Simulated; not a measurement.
# The valence band of GaSe as photoemission sees it, part 2 of 4

Aim: the valence spectrum of GaSe from He I to hard X-rays, and which orbitals make each feature.

DFT, PBEsol, plane-wave PAW, default files, scalar-relativistic (the session's first sound run).

So far: Set-up; The base run.

The database entry behind the starting cell differs from later determinations by our own check (a about 0.4 % short), so it need not match the best structure at ambient conditions.

## (2) The base run (continued)

ELF in the ac plane at fractional y = 0.333, with atoms of Se and Ga within 0.2 Å of it. It is the smooth field of the valence electrons, not physical close to the nuclei.

Values, 24 rows by 14 columns, each cell a mean:
```
0.23 0.34 0.40 0.37 0.28 0.16 0.07 0.04 0.04 0.05 0.05 0.04 0.05 0.10
0.59 0.67 0.69 0.68 0.62 0.48 0.29 0.16 0.09 0.07 0.08 0.11 0.22 0.39
0.64 0.67 0.67 0.67 0.65 0.57 0.41 0.28 0.22 0.20 0.20 0.24 0.35 0.51
0.48 0.53 0.53 0.53 0.51 0.40 0.27 0.20 0.11 0.09 0.09 0.16 0.24 0.33
0.27 0.23 0.20 0.21 0.26 0.27 0.27 0.21 0.10 0.11 0.09 0.17 0.26 0.27
0.25 0.10 0.05 0.07 0.18 0.38 0.50 0.52 0.50 0.48 0.49 0.51 0.52 0.46
0.25 0.12 0.07 0.09 0.19 0.34 0.41 0.40 0.35 0.32 0.33 0.38 0.41 0.39
0.31 0.31 0.29 0.30 0.32 0.28 0.25 0.17 0.06 0.10 0.06 0.12 0.23 0.26
0.56 0.60 0.60 0.60 0.58 0.48 0.32 0.23 0.16 0.14 0.15 0.20 0.27 0.39
0.64 0.68 0.69 0.68 0.65 0.56 0.41 0.27 0.19 0.17 0.17 0.22 0.34 0.50
0.52 0.63 0.67 0.64 0.56 0.40 0.22 0.11 0.05 0.04 0.04 0.07 0.15 0.31
0.11 0.19 0.24 0.21 0.15 0.08 0.06 0.08 0.14 0.17 0.16 0.10 0.06 0.06
0.17 0.06 0.02 0.04 0.11 0.31 0.55 0.71 0.80 0.83 0.82 0.75 0.62 0.42
0.50 0.20 0.07 0.13 0.38 0.66 0.79 0.80 0.72 0.64 0.67 0.78 0.80 0.74
0.58 0.32 0.18 0.25 0.48 0.69 0.77 0.70 0.42 0.24 0.31 0.61 0.76 0.75
0.43 0.28 0.22 0.25 0.36 0.55 0.68 0.71 0.68 0.65 0.67 0.70 0.69 0.63
0.27 0.26 0.26 0.26 0.26 0.29 0.32 0.35 0.37 0.38 0.38 0.36 0.33 0.30
0.31 0.40 0.44 0.42 0.35 0.23 0.13 0.08 0.05 0.05 0.05 0.06 0.10 0.17
0.29 0.36 0.38 0.37 0.32 0.24 0.16 0.12 0.10 0.10 0.10 0.11 0.13 0.19
0.29 0.25 0.23 0.24 0.27 0.35 0.44 0.49 0.51 0.51 0.51 0.50 0.46 0.39
0.50 0.31 0.23 0.27 0.42 0.62 0.73 0.73 0.65 0.58 0.61 0.71 0.74 0.69
0.57 0.30 0.15 0.22 0.47 0.70 0.77 0.70 0.42 0.23 0.31 0.61 0.77 0.75
0.42 0.16 0.05 0.10 0.31 0.61 0.78 0.83 0.82 0.79 0.80 0.83 0.80 0.71
0.09 0.04 0.03 0.03 0.06 0.17 0.35 0.51 0.64 0.69 0.67 0.57 0.42 0.24
```
Columns run along a (3.7 Å), rows up along c (15.9 Å). Atoms in or near the plane, at fractional coordinates: Se at (0.67, 0.40), Se at (0.67, 0.10), Ga at (0.67, 0.82), Ga at (0.67, 0.68).

Recipe: projected DOS times atomic cross section and asymmetry factor (linear light, 10° from the polarisation), occupied states only, Fermi edge at 77 K, a Lorentzian width of 0.2 eV growing by 0 eV per eV of binding energy, and a resolution of 0.15 eV. Curves are cut 10 eV under the photon energy, above any shell that the free atom's threshold puts out of reach, or at the lower edge of the window: 11.2 eV at 21.2 eV, 16.7 eV at 60 eV, 16.7 eV at 1486.7 eV, 16.7 eV at 5414.7 eV and 16.7 eV at 9251.7 eV. Matrix elements of the solid and inelastic losses aren't modelled, nor non-dipole terms, which matter above 3 keV.

How the area divides among the shells (%):

```tsv
shell	21.2 eV	60 eV	1486.7 eV	5414.7 eV	9251.7 eV
Se 4s	0.0	5.4	12.1	42.0	54.5
Se 4p	94.2	2.4	16.6	23.5	18.3
Ga 4s	0.1	2.4	4.3	14.1	17.8
Ga 4p	5.7	0.2	2.1	2.6	1.9
Ga 3d	0.0	89.5	64.9	17.8	7.5
```

Cross sections used, in Mb an electron:

```tsv
shell	21.2 eV	60 eV	1486.7 eV	5414.7 eV	9251.7 eV
Se 4s	-	0.091	0.0011	8.1e-5	2.4e-5
Se 4p	2.0	0.044	6.9e-4	2.4e-5	4.9e-6
Ga 4s	0.0091	0.060	5.8e-4	4.1e-5	1.2e-5
Ga 4p	0.35	0.013	2.1e-4	6.6e-6	1.3e-6
Ga 3d	-	0.76	0.0015	1.1e-5	1.2e-6
```

At this level the gap is 1.11 eV on the path.

## (3) With spin–orbit coupling

This step: DFT, PBEsol, plane-wave PAW, default files, with spin-orbit coupling.

Spin–orbit coupling splits and shifts levels of heavy atoms, so the bands are solved again with spinors.

input.yaml reads:

```yaml
crystal:
  lattice:
    - [3.742, 0.0, 0.0]
    - [-1.871, 3.240667061, 0.0]
    - [0.0, 0.0, 15.919]
  atoms:
    - { symbol: Se, position: [0.6666666667, 0.3333333333, 0.4] }
    - { symbol: Se, position: [0.3333333333, 0.6666666667, 0.9] }
    - { symbol: Se, position: [0.6666666667, 0.3333333333, 0.1] }
    - { symbol: Se, position: [0.3333333333, 0.6666666667, 0.6] }
    - { symbol: Ga, position: [0.6666666667, 0.3333333333, 0.823] }
    - { symbol: Ga, position: [0.3333333333, 0.6666666667, 0.323] }
    - { symbol: Ga, position: [0.6666666667, 0.3333333333, 0.677] }
    - { symbol: Ga, position: [0.3333333333, 0.6666666667, 0.177] }
kpoints:
  mp_grid: { grid: [6, 6, 2] }
  band_path:
    path:
      - [[0.0, 0.0, 0.0], [0.5, 0.0, 0.0], [0.333333, 0.333333, 0.0], [0.0, 0.0, 0.0], [0.0, 0.0, 0.5], [0.5, 0.0, 0.5], [0.333333, 0.333333, 0.5], [0.0, 0.0, 0.5]]
      - [[0.5, 0.0, 0.5], [0.5, 0.0, 0.0]]
      - [[0.333333, 0.333333, 0.5], [0.333333, 0.333333, 0.0]]
    npoints: 10
scf:
  occupations: { method: fermi_dirac, width: 0.02 }
  n_extra_bands: 40
hamiltonian:
  xc: pbesol
  pseudopotentials: { kind: paw_fr }
output:
  forces: true
  stress: true
  dos:
    projected: true
    de: 0.05
    e_range: [-30, 12]
    nscf_kmesh: { grid: [12, 12, 4] }
    method: { smearing: { sigma: 0.08, scheme: gaussian } }
  fatbands: true
magnetization:
  noncollinear: true
  spin_orbit: true
```

On the command line:

```bash
$ dft run input.yaml --threads 4 --pin off --max-ram 8192MiB --backend cpu --events-out ev --progress --plain --runs-dir out
```

Numbers of over 12 decimals in the logs are rounded to 6 here.

Log:

```text
[...]
non-collinear run that drives no moment, with spin-orbit: no starting moment large enough to seed its density (crystal.atoms[].spin), no starting occupations that ask for one, no magnetisation constraint and no magnetic field, so the semilocal B_xc is pinned to zero
Crystal: 8 atoms, lattice volume = 193.043 Å³
Basis set: ecut = 420 eV, 3797 PW (Γ), exchange–correlation on 54×54×216 points (8 copies of the dense FFT grid, shifted against one another)
Bands: 156, of which v1, the nominal top of the filled ones, is band 116 counted from 1 (115 counted from 0)
Symmetry: 24 space group operations + 24 with time reversal
[...]
k-points: 14 of 72
Projection manifold: j_resolved (fully-relativistic pseudo-atomic orbitals)
[...]
SCF iter   1: F=—  HF=-36681.599748 eV  |F-HF|=—  |Δ(HF+E_count)|=         —  Δρ=6.36e-2  dr2=3.63e1  dr2_m=0.00e0 (ungated)  ethr=3.10e-3  |M|=0.00e0 ∫|m|=0.00e0 μB  |m|>n=0.0e0 m-floor=0.0e0 τ_xc=0.0e0  β_m=0.30  ⟨swp⟩=5.7  Hψ=4726  notcnv=0  defer=242
[...]
spin=Noncollinear: Resta preconditioning applied to the charge; magnetization (m_x, m_y, m_z) channels mix plain (no charge-response kernel on spin).
SCF iter   2: F=—  HF=-36675.761382 eV  |F-HF|=—  |Δ(HF+E_count)|=    5.84e0  Δρ=3.10e-2  dr2=3.08e0  dr2_m=0.00e0 (ungated)  ethr=3.10e-3  |M|=0.00e0 ∫|m|=0.00e0 μB  |m|>n=0.0e0 m-floor=0.0e0 τ_xc=0.0e0  β_m=0.36  ⟨swp⟩=3.1  Hψ=1851  notcnv=0  defer=456
[...]
SCF iter  10: F=-36674.861591 eV  HF=-36674.861591 eV  |F-HF|=3.33e-8  |Δ(HF+E_count)|=   9.24e-7  Δρ=2.69e-6  dr2=1.79e-8  dr2_m=0.00e0 (ungated)  ethr=8.62e-11  |M|=0.00e0 ∫|m|=0.00e0 μB  |m|>n=0.0e0 m-floor=0.0e0 τ_xc=0.0e0  ⟨swp⟩=10.5  Hψ=6290  notcnv=0
SCF 1 converged in 10 iterations: F = -36674.861591 eV  dr2 = 1.79e-8
[...]
NSCF: frozen V_eff on 93 k-points
[...]
SCF converged after 10 iterations
Magnetization: |M| = 0.0000 μB,  M = (+0.0000, +0.0000, +0.0000) μB
Absolute magnetization: 0.0000 μB (∫|m|)
  site 0: m = (+0.0000, +0.0000, +0.0000) μB, |m| = 0.0000 μB  (R = 1.02 Å)
  site 1: m = (+0.0000, +0.0000, +0.0000) μB, |m| = 0.0000 μB  (R = 1.02 Å)
  site 2: m = (+0.0000, +0.0000, +0.0000) μB, |m| = 0.0000 μB  (R = 1.02 Å)
  site 3: m = (+0.0000, +0.0000, +0.0000) μB, |m| = 0.0000 μB  (R = 1.02 Å)
  site 4: m = (+0.0000, +0.0000, +0.0000) μB, |m| = 0.0000 μB  (R = 0.96 Å)
  site 5: m = (+0.0000, +0.0000, +0.0000) μB, |m| = 0.0000 μB  (R = 0.96 Å)
  site 6: m = (+0.0000, +0.0000, +0.0000) μB, |m| = 0.0000 μB  (R = 0.96 Å)
  site 7: m = (+0.0000, +0.0000, +0.0000) μB, |m| = 0.0000 μB  (R = 0.96 Å)
Free energy (F): -36674.861591 eV
[...]
Internal energy: -36674.861591 eV  (E = F + TS)
E sigma→0 (E₀):  -36674.861591 eV
Fermi energy:    7.863485 eV
[...]
--- Forces (eV/Å), atoms counted from 1 ---
  atom   1  Se    -0.00000000    -0.00000000    -0.41493345
  atom   2  Se    -0.00000000     0.00000000    -0.41493345
  atom   3  Se    -0.00000000    -0.00000000     0.41493345
  atom   4  Se    -0.00000000     0.00000000     0.41493345
  atom   5  Ga     0.00000000     0.00000000     1.23583365
  atom   6  Ga     0.00000000     0.00000000     1.23583365
  atom   7  Ga     0.00000000     0.00000000    -1.23583365
  atom   8  Ga     0.00000000     0.00000000    -1.23583365
  max |Σ_I F_I| component: 2.22e-16 eV/Å
--- Stress (GPa, compression-positive) ---
       -0.814804       0.000000       0.000000
        0.000000      -0.814804       0.000000
        0.000000       0.000000       2.032804
  P = ⅓ Tr σ = 0.1344 GPa (1.344 kbar)
--- Band table (eV; the first three rows and the last of 14) ---
  k-point 0: bands = [... 112 lower, 6.5302, 6.5302, 7.3254, 7.3254, 8.4047, 8.4047, 9.4509, 9.4509, ... 36 higher]
  k-point 1: bands = [... 112 lower, 6.4863, 6.4863, 6.4863, 6.4863, 9.0616, 9.0616, 9.0616, 9.0616, ... 36 higher]
  k-point 2: bands = [... 112 lower, 6.1000, 6.1000, 6.9940, 6.9940, 9.7251, 9.7251, 9.7638, 9.7638, ... 36 higher]
  k-point 13: bands = [... 112 lower, 5.3609, 5.3609, 5.4033, 5.4033, 8.7917, 8.7917, 8.8263, 8.8263, ... 36 higher]
```

It took 8.1 min on 4 threads of Arm Neoverse V2, shared host; peak memory 3.5 GiB.

Numbers from this step:

```yaml
free_energy: -36674.8616 eV
fermi_energy: 7.863 eV
pressure: 0.1344 GPa
gap_on_the_k_mesh: 1.079 eV
gap_on_the_path: 1.079 eV
least_direct_gap_on_the_path: 1.079 eV
```

The electronic bands at the labelled points (eV, zero at the valence-band maximum; v1 is the highest filled band, c1 the lowest empty one):

```tsv
point	v4	v3	v2	v1	c1	c2	c3	c4
Γ	-0.80	-0.80	0.00	0.00	1.08	1.08	2.13	2.13
halfway	-1.25	-1.25	-0.82	-0.82	1.72	1.72	2.31	2.31
M	-2.11	-2.11	-1.95	-1.95	1.14	1.14	1.18	1.18
halfway	-2.03	-2.03	-1.98	-1.98	1.82	1.82	1.86	1.86
K	-2.19	-2.19	-2.19	-2.19	1.22	1.22	1.84	1.84
halfway	-1.21	-1.21	-1.01	-1.01	2.35	2.35	2.71	2.71
Γ	-0.80	-0.80	0.00	0.00	1.08	1.08	2.13	2.13
halfway	-0.81	-0.81	-0.31	-0.31	1.34	1.34	2.02	2.02
A	-0.84	-0.84	-0.84	-0.84	1.74	1.74	1.74	1.74
halfway	-0.94	-0.94	-0.94	-0.94	1.94	1.94	1.94	1.94
L	-2.16	-2.16	-2.16	-2.16	1.40	1.40	1.40	1.40
halfway	-2.09	-2.09	-2.04	-2.04	1.83	1.83	1.87	1.87
H	-1.97	-1.97	-1.92	-1.92	1.47	1.47	1.50	1.50
halfway	-1.05	-1.05	-1.02	-1.02	2.55	2.55	2.56	2.56
A	-0.84	-0.84	-0.84	-0.84	1.74	1.74	1.74	1.74
jump to L	-2.16	-2.16	-2.16	-2.16	1.40	1.40	1.40	1.40
halfway	-2.13	-2.13	-2.02	-2.02	1.18	1.18	1.34	1.34
M	-2.11	-2.11	-1.95	-1.95	1.14	1.14	1.18	1.18
jump to H	-1.97	-1.97	-1.92	-1.92	1.47	1.47	1.50	1.50
halfway	-2.05	-2.05	-2.01	-2.01	1.29	1.29	1.72	1.72
K	-2.19	-2.19	-2.19	-2.19	1.22	1.22	1.84	1.84
```

Of the projections kept (Se s, Se p, Ga s, Ga p, not projected), the largest for each band there; the rest of the weight can lie on other orbitals:

```tsv
point	v4	v3	v2	v1	c1	c2	c3	c4
Γ	Se p 0.90	Se p 0.90	Se p 0.75	Se p 0.75	Ga s 0.35	Ga s 0.35	Se p 0.37	Se p 0.37
M	Se p 0.78	Se p 0.78	Se p 0.54	Se p 0.54	Ga s 0.49	Ga s 0.49	Ga p 0.50	Ga p 0.50
K	Se p 0.86	Se p 0.86	Se p 0.81	Se p 0.81	Ga p 0.52	Ga p 0.52	Ga p 0.53	Ga p 0.53
Γ	Se p 0.90	Se p 0.90	Se p 0.75	Se p 0.75	Ga s 0.35	Ga s 0.35	Se p 0.37	Se p 0.37
A	Se p 0.73	Se p 0.73	Se p 0.73	Se p 0.73	Se p 0.31	Se p 0.31	Se p 0.31	Se p 0.31
L	Se p 0.71	Se p 0.71	Se p 0.71	Se p 0.71	Ga p 0.36	Ga p 0.36	Ga p 0.36	Ga p 0.36
```

Simulated valence spectra by photon energy, shown to 13 eV, since a deeper line would dwarf them at some energies; the 100 % can be that line's tail at the edge; this run's widths, added to any smearing of the DOS itself: Gaussian 0.6 eV, Lorentzian 0.1 eV plus 0.03 an eV of depth. The intensity by binding energy, zero at the valence-band maximum; values in % of the maximum within 13 eV:

```tsv
binding energy (eV)	21.2 eV	60 eV	1486.7 eV	8047.8 eV	9251.7 eV
-1	0.722	0.794	0.998	0.410	0.380
0	4.03	1.64	3.88	1.70	1.55
1	33.6	8.12	28.7	12.4	11.2
2	93.4	20.8	78.8	33.9	30.4
3	67.9	15.9	58.1	25.2	22.7
4	48.1	14.3	45.4	22.5	20.7
5	14.5	9.36	19.2	13.5	12.9
6	18.9	13.6	26.6	19.5	18.7
7	15.5	26.1	40.4	38.8	38.1
8	3.83	8.43	10.5	8.73	8.56
9	0.667	5.31	4.06	2.13	2.08
10	0.347	7.30	5.03	2.40	2.35
11	0.225	12.4	8.90	5.08	5.02
12	-	40.3	38.5	35.8	35.8
```

Maxima picked by a test of local sharpness, so broad peaks and shoulders can be missing; peaks within 0.45 eV of a curve's cut are left out. Valence peaks, by row:

```tsv
photon energy (eV)	binding energy (eV)	height (% of the maximum within 13 eV)	main shell	its share (%)
21.2	7.212	17	Se 4p	91.13
21.2	6.112	19.5	Se 4p	94.39
21.2	2.212	100	Se 4p	94.96
60	14.91	1000	Ga 3d	99.14
60	7.212	28.98	Ga 4s	64.56
60	4.112	14.52	Se 4p	46.02
60	2.212	22.16	Se 4p	66.12
1487	14.91	515.6	Ga 3d	97.31
1487	12.76	100	Se 4s	69.23
1487	7.212	44.52	Ga 4s	51.41
1487	6.162	27.74	Se 4p	49.5
1487	4.012	45.47	Se 4p	72.93
1487	2.212	84.22	Se 4p	84.31
8048	14.86	40.66	Ga 3d	56.94
8048	12.71	100	Se 4s	94.74
8048	7.212	42.87	Ga 4s	67.27
8048	4.112	22.89	Se 4p	53.44
8048	2.212	36.15	Se 4p	74.2
9252	14.86	34.81	Ga 3d	49.69
9252	12.71	100	Se 4s	95.17
9252	7.212	42.16	Ga 4s	68.17
9252	4.162	21.14	Se 4p	49.45
9252	2.212	32.46	Se 4p	72.15
```

Spectra as before, but with a recipe of its own (widths, and in some runs the light), which changes peak heights and what is resolved: Gaussian 0.6 eV, Lorentzian 0.1 eV plus 0.03 times the binding energy, linear light, analyser at 0°, Fermi edge at 77 K; some photon energies differ too.

Side by side:

```tsv
quantity	this run	base run	difference
gap on the path (eV)	1.0793	1.1107	-0.0314
least direct gap on the path (eV)	1.0793	1.1107	-0.0314
gap on the k-mesh (eV)	1.0793	1.1107	-0.0314
```

One result that differs is the gap on the k-mesh, 1.08 eV against 1.11 eV.

(Part 2 of 4 ends here.)

[Logs are printed without paths, hosts, clocks, repeated set-up lines and the standing remarks that a program may print on its own settings, such as how far it seeks lower states.]

[Hosts, paths, dates, database ids (printed as entryN), source tags and the programs' standing remarks are cut or masked in the printed files.]

[Maps of the electrostatic potential energy from the program leave out the sawtooth potential of an applied field or a dipole correction, so their vacuum need not be flat; work functions include it.]

[Peak lists hold at most the 14 tallest peaks of each spectrum; further lines can be left out.]
